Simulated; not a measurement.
# V_Be (site 2) (−1) in a 72-atom cell of BeH2 (Ibam), part 2 of 2

Aim: the structure, spin and electronic states of V_Be (site 2) in BeH2 (Ibam) with charge −1. The model is a cell of 72 host atoms with 1 Be taken out.

Plane-wave PAW DFT, PBEsol; relaxation and single points of a defect supercell at fixed charge in a uniform background.

So far: The starting structure; Relaxing the atoms, PBEsol.

### 3. Single point

Level of this step: plane-wave PAW DFT, PBEsol; single point of a charged defect supercell on the structure relaxed with PBEsol.

The relaxed structure is kept and the sampling changed to a 2×2×2 shifted mesh. This run also reports how far each state near the gap is spread, and the spin density at the nuclei.

The sampling is now a 2×2×2 shifted mesh.

qm1_M1.point/input.yaml reads:

```yaml
crystal:
  checkpoint: "../qm1_M1.relax.run"
  host: checkpoint
total_charge: -1
basis:
  ecutwfc: 420
  xc_grid: 2
hamiltonian:
  xc: pbesol
kpoints:
  mp_grid: { grid: [2, 2, 2], shift: [0.5, 0.5, 0.5] }
magnetization:
  spin_polarized: true
  initial_magnetization: 1
  spin_locking: { lock_magnetization: hard }
scf:
  occupations: { method: fermi_dirac, width: 0.01 }
  max_iter: 100
output:
  forces: true
  eigenvalues: true
  charged_corrections:
    epsilon: [3.63, 3.74, 3.59]
    static_epsilon: [4.37, 5.16, 5.26]
    defect_position: [0.125, 0.625, 0.875]
  eigenstates: { localisation: true }
  populations: true
  efg: {}
checkpoint:
  read: "../qm1_M1.relax.run"
  write: "../qm1_M1.point.run"
  compress: false
  write_wavefunctions: false
  write_every: 100000
```

On the command line:

```sh
> dft run input.yaml --threads 4 --pin off --max-ram 7536MiB --backend cpu --events-out ev --progress --plain --runs-dir out
```

Numbers of over 12 decimals in the logs are rounded to 6 here.

The program printed:

```text
[...]
crystal.checkpoint: the structure is that of <dir>, a `relax` run, at its step 25: its result, under pbesol at a charge of -1 e; 71 atoms read, 0 with a starting moment; crystal.structure_sha256 for this input is
[...]
Crystal: 71 atoms, lattice volume = 527.207 Å³
Basis set: ecut = 420 eV, 10305 PW (Γ), exchange–correlation on 160×120×144 points (8 copies of the dense FFT grid, shifted against one another)
Bands: 119, of which v1, the nominal top of the filled ones, is band 48 counted from 1 (47 counted from 0)
Symmetry: 1 space group operations
[...]
k-points: 4 of 8 (time reversal used)
[...]
Stability of the state it starts from, as read at its close in the collinear treatment: not read negative (Ritz values of 1 − χ₀K, real part plus size of imaginary part, from 1.0 to 1.2, by its mixing steps under no symmetry); [...]
Starting moments: Σ|m| = 1 μB on 71 of 71 sites; this step starts from the density that it was given
[...]
iter 1 solved again at ethr=2.05e-6 eV; its pass at ethr=3.10e-3 eV (dr2=1.95e-3 eV) is discarded
[...]
SCF iter   5: F=-2826.363083 eV  HF=-2826.363083 eV  |F-HF|=1.90e-8  |Δ(HF+E_count)|=   4.12e-7  Δρ=8.00e-7 (↑8.00e-7 ↓7.93e-7)  dr2=1.73e-8  dr2_m=2.95e-10  M=1.000 μB ∫|m|=1.061 μB  ethr=1.05e-10  ⟨swp⟩=7.4  Hψ=3566  notcnv=0
SCF 1 converged in 5 iterations: F = -2826.363083 eV  dr2 = 1.73e-8
[...]
SCF converged after 5 iterations
Magnetization: 1.0000 μB (48.0000 up, 47.0000 down)
Absolute magnetization: 1.0619 μB (∫|ρ↑−ρ↓|, with the PAW one-centre terms)
[...]
Per-site moments (μB) at R_I (Å): [(4.985694222020024e-5, 0.590039), (-0.000377206, 0.590510), (0.000503789, 0.590396), [... 68 left out ...]
Free energy (F): -2826.363083 eV
[...]
Internal energy: -2826.363083 eV  (E = F + TS)
E sigma→0 (E₀):  -2826.363083 eV
Fermi energy:    2.592561 (↑ 3.224761, ↓ 1.467931) eV
[...]
--- Forces (eV/Å), atoms counted from 1 ---
  atom   1  Be     0.00218529     0.01591080     0.01355281
  atom   2  Be     0.00273969     0.02180892     0.00028799
  [... 6 atoms left out ...]
  atom   9  Be    -0.03533534     0.00456426     0.00850158
  [... 2 atoms left out ...]
  atom  12  Be    -0.02565483     0.04803653    -0.00818979
  [... 6 atoms left out ...]
  atom  19  Be     0.01557839    -0.06627531     0.03881447
  atom  20  Be     0.03007386     0.01597093    -0.06542831
  [... 6 atoms left out ...]
  atom  27  H     -0.00602439     0.00694581     0.01529716
  [... 4 atoms left out ...]
  atom  32  H     -0.01073008    -0.03622921     0.00376800
  [... 3 atoms left out ...]
  atom  36  H      0.04009506    -0.00200883     0.02777745
  [... 11 atoms left out ...]
  atom  48  H      0.00372852     0.00148551    -0.00057642
  [... 3 atoms left out ...]
  atom  52  H      0.01156616    -0.05194121     0.02029215
  [... 11 atoms left out ...]
  atom  64  H     -0.04082004    -0.02255956    -0.00906585
  [... 7 atoms left out ...]
  max |Σ_I F_I| component: 2.79e-5 eV/Å
--- PAW observables at the nuclei: V_zz in 10²¹ V/m², potentials from the cell's mean, atoms counted from 1 ---
  [... 16 lines on atoms farther from the defect left out ...]
  atom   9  Be V_zz =    -0.214898   η = 0.3193   by run symmetry: allowed
            electrostatic potential = -235.703453 V   contact ρ = 235.693304 e/Å³   contact ρ_s (e/Å³): all electrons +0.454380, valence +0.471022
  [... 4 lines on atoms farther from the defect left out ...]
  atom  12  Be V_zz =    +0.076262   η = 0.5580   by run symmetry: allowed
[...]
atom  19  Be V_zz =    -0.800711   η = 0.1072   by run symmetry: allowed
[...]
atom  20  Be V_zz =    -0.302850   η = 0.8314   by run symmetry: allowed
[...]
atom  27  H  V_zz =    +1.055618   η = 0.0117   by run symmetry: allowed
[...]
atom  32  H  V_zz =    +0.951405   η = 0.6481   by run symmetry: allowed
[...]
atom  36  H  V_zz =    +1.060365   η = 0.2093   by run symmetry: allowed
[...]
atom  48  H  V_zz =    +1.199616   η = 0.4764   by run symmetry: allowed
[...]
atom  52  H  V_zz =    +1.264768   η = 0.4525   by run symmetry: allowed
[...]
atom  64  H  V_zz =    +1.195521   η = 0.3689   by run symmetry: allowed
[...]
F Makov-Payne    = n/a  (the rows are of the electrons' constant alone; dft place-levels tells what screens the charge)
[...]
--- Band table (eV; the first three rows and the last of 8) ---
[...]
[... further k-points left out ...]
--- Löwdin populations: 71 sites ---
  site symbol       q [e]    m [muB]
     0     Be      0.5824     0.0003
     1     Be      0.5954    -0.0004
  [... 6 atoms left out ...]
     8     Be      0.5835     0.0717
  [... 2 atoms left out ...]
    11     Be      0.5903     0.0597
  [... 6 atoms left out ...]
    18     Be      0.6215    -0.0003
    19     Be      0.5790     0.0140
  [... 6 atoms left out ...]
    26      H      1.5926     0.0029
  [... 4 atoms left out ...]
    31      H      1.5700     0.0205
  [... 3 atoms left out ...]
    35      H      1.1686     0.2860
  [... 11 atoms left out ...]
    47      H      1.5866    -0.0000
  [... 3 atoms left out ...]
    51      H      1.5980    -0.0001
  [... 11 atoms left out ...]
    63      H      1.2774     0.1844
  [... 7 atoms left out ...]
  spilling = 0.064344 (of n_electrons = 95.000000)
```

Elapsed: 34 s, on 4 threads of Arm Neoverse V1, shared host; peak memory 1.7 GiB.

Under PBEsol at a 2×2×2 shifted mesh the largest force component on this structure is 0.10 eV/Å.

From eigenstates.tsv, first k-point; energies on the run's zero. The participation number counts the atoms that a state is spread over, of 71; bands count from 0.

```
spin  band  energy (eV)  occupation  participation  largest share on  share
down    41       -1.780        1.00           43.0               H46   0.05
down    42       -1.748        1.00           36.6               H52   0.06
down    43       -1.540        1.00           36.7               H40   0.07
down    44       -1.497        1.00           26.7               H31   0.10
down    45       -0.949        1.00           13.0               H49   0.17
down    46       -0.136        1.00            2.7               H27   0.59
down    47        3.028        0.00           11.1               H36   0.20
down    48        4.430        0.00           63.4               H34   0.03
down    49        4.542        0.00           60.9               H33   0.03
down    50        4.623        0.00           57.4               H55   0.03
down    51        4.691        0.00           53.4              Be23   0.04
  up    42       -1.765        1.00           36.9               H52   0.07
  up    43       -1.560        1.00           36.7               H40   0.07
  up    44       -1.518        1.00           24.9               H31   0.11
  up    45       -1.090        1.00           16.0               H49   0.15
  up    46       -0.153        1.00            2.7               H27   0.59
  up    47        2.127        1.00            9.4               H36   0.22
  up    48        4.371        0.00           63.1               H34   0.03
  up    49        4.514        0.00           61.0               H33   0.03
  up    50        4.595        0.00           57.3              Be23   0.03
  up    51        4.659        0.00           53.3              Be23   0.04
  up    52        4.780        0.00           57.5              Be22   0.03
```

Under PBEsol at the first k-point of a 2×2×2 shifted mesh, the highest filled state is spin up, spread over 9 of 71 atoms, and the lowest empty one, 0.90 eV above it, is spin down, spread over 11 of 71 atoms.

Löwdin populations of the atoms near the centre, and their excess over far atoms of the same element, which can also hold differences between inequivalent host sites (the log counts sites from 0):

```
atom  distance from the centre (Å)  electrons  excess
 H36                          1.34      1.169  -0.420
 H32                          1.39      1.570  -0.018
 H27                          1.44      1.593   0.004
 H64                          1.54      1.277  -0.311
 Be9                          2.12      0.583   0.003
Be19                          2.39      0.621   0.040
Be20                          2.45      0.579  -0.002
 H48                          2.48      1.587  -0.002
```

The largest moments in the atoms' spheres: H36 0.06, Be12 0.03, Be9 0.03, H64 0.02, H49 0.02, H32 0.01 μB.

Isotropic hyperfine couplings from the contact spin densities (Fermi contact term with core polarisation, no dipolar part), the largest:

```
atom  isotope  distance from the centre (Å)  contact spin density (e/Å³)  A (MHz)
 H36       1H                          1.34                        0.518    343.2
 H64       1H                          1.54                        0.209    138.5
 Be9      9Be                          2.12                        0.454    -42.3
 H49       1H                          3.19                       0.0626     41.5
Be12      9Be                          2.57                        0.430    -40.0
 H32       1H                          1.39                       0.0310     20.5
 H53       1H                          3.77                       0.0264     17.5
Be16      9Be                          4.14                        0.138    -12.8
 H33       1H                          5.64                       0.0163     10.8
Be20      9Be                          2.45                       0.0925     -8.6
```

### 4. Results

| Item | Value |
| --- | --- |
| charge | −1 |
| total moment | 1.00 μB, locked in the input |
| energy gained in the first finished relaxation of this state as set up | 1.98 eV, from the randomly displaced start |
| largest displacement from the ideal sites | 1.29 Å |
| atoms nearest to the centre | H 1.34, H 1.39, H 1.44, H 1.54, Be 2.12, Be 2.39, Be 2.45 Å |
| highest filled state at the first k-point | spin up, spread over 9 of 71 atoms |
| lowest empty state at the first k-point | 0.90 eV above it, spin down, spread over 11 of 71 atoms |
| largest contact hyperfine coupling | 343 MHz (1H, H36) |

What this shows: At charge −1 the cell relaxes by 1.98 eV from its start (a figure that depends in part on that start) in its first finished relaxation; after the last one (PBEsol) atoms stand up to 1.29 Å from the ideal sites; at the first k-point the highest filled state is spread over 9 of 71 atoms and the lowest empty one lies 0.90 eV above it. The energy fell by 1.983 eV from the randomly displaced start; against the sites as typed, H36 ends farthest off, by 1.29 Å, once the mean shift is taken out. Atoms in the farther half of the cell moved by 0.12 Å (median): the host may distort by itself, the coarse k-points may move its atoms, or the cell is too small for the defect's strain, so these moves and energies may not be those of an isolated defect. Limits: the images are only 8.0 Å apart; PBEsol makes the gap too small and tends to spread out bound carriers.

[Logs are printed without paths, hosts, clocks, repeated set-up lines and the standing remarks that a program may print on its own settings, such as how far it seeks lower states.]

[Hosts, paths, dates, database ids (printed as entryN), source tags and the programs' standing remarks are cut or masked in the printed files.]

[A defect's name tells the site on which it was built; relaxed atoms can leave that site.]

[For some hosts the program warned that the k-mesh of the response run may be too coarse for force constants and the static dielectric constant; such warnings are not shown here.]
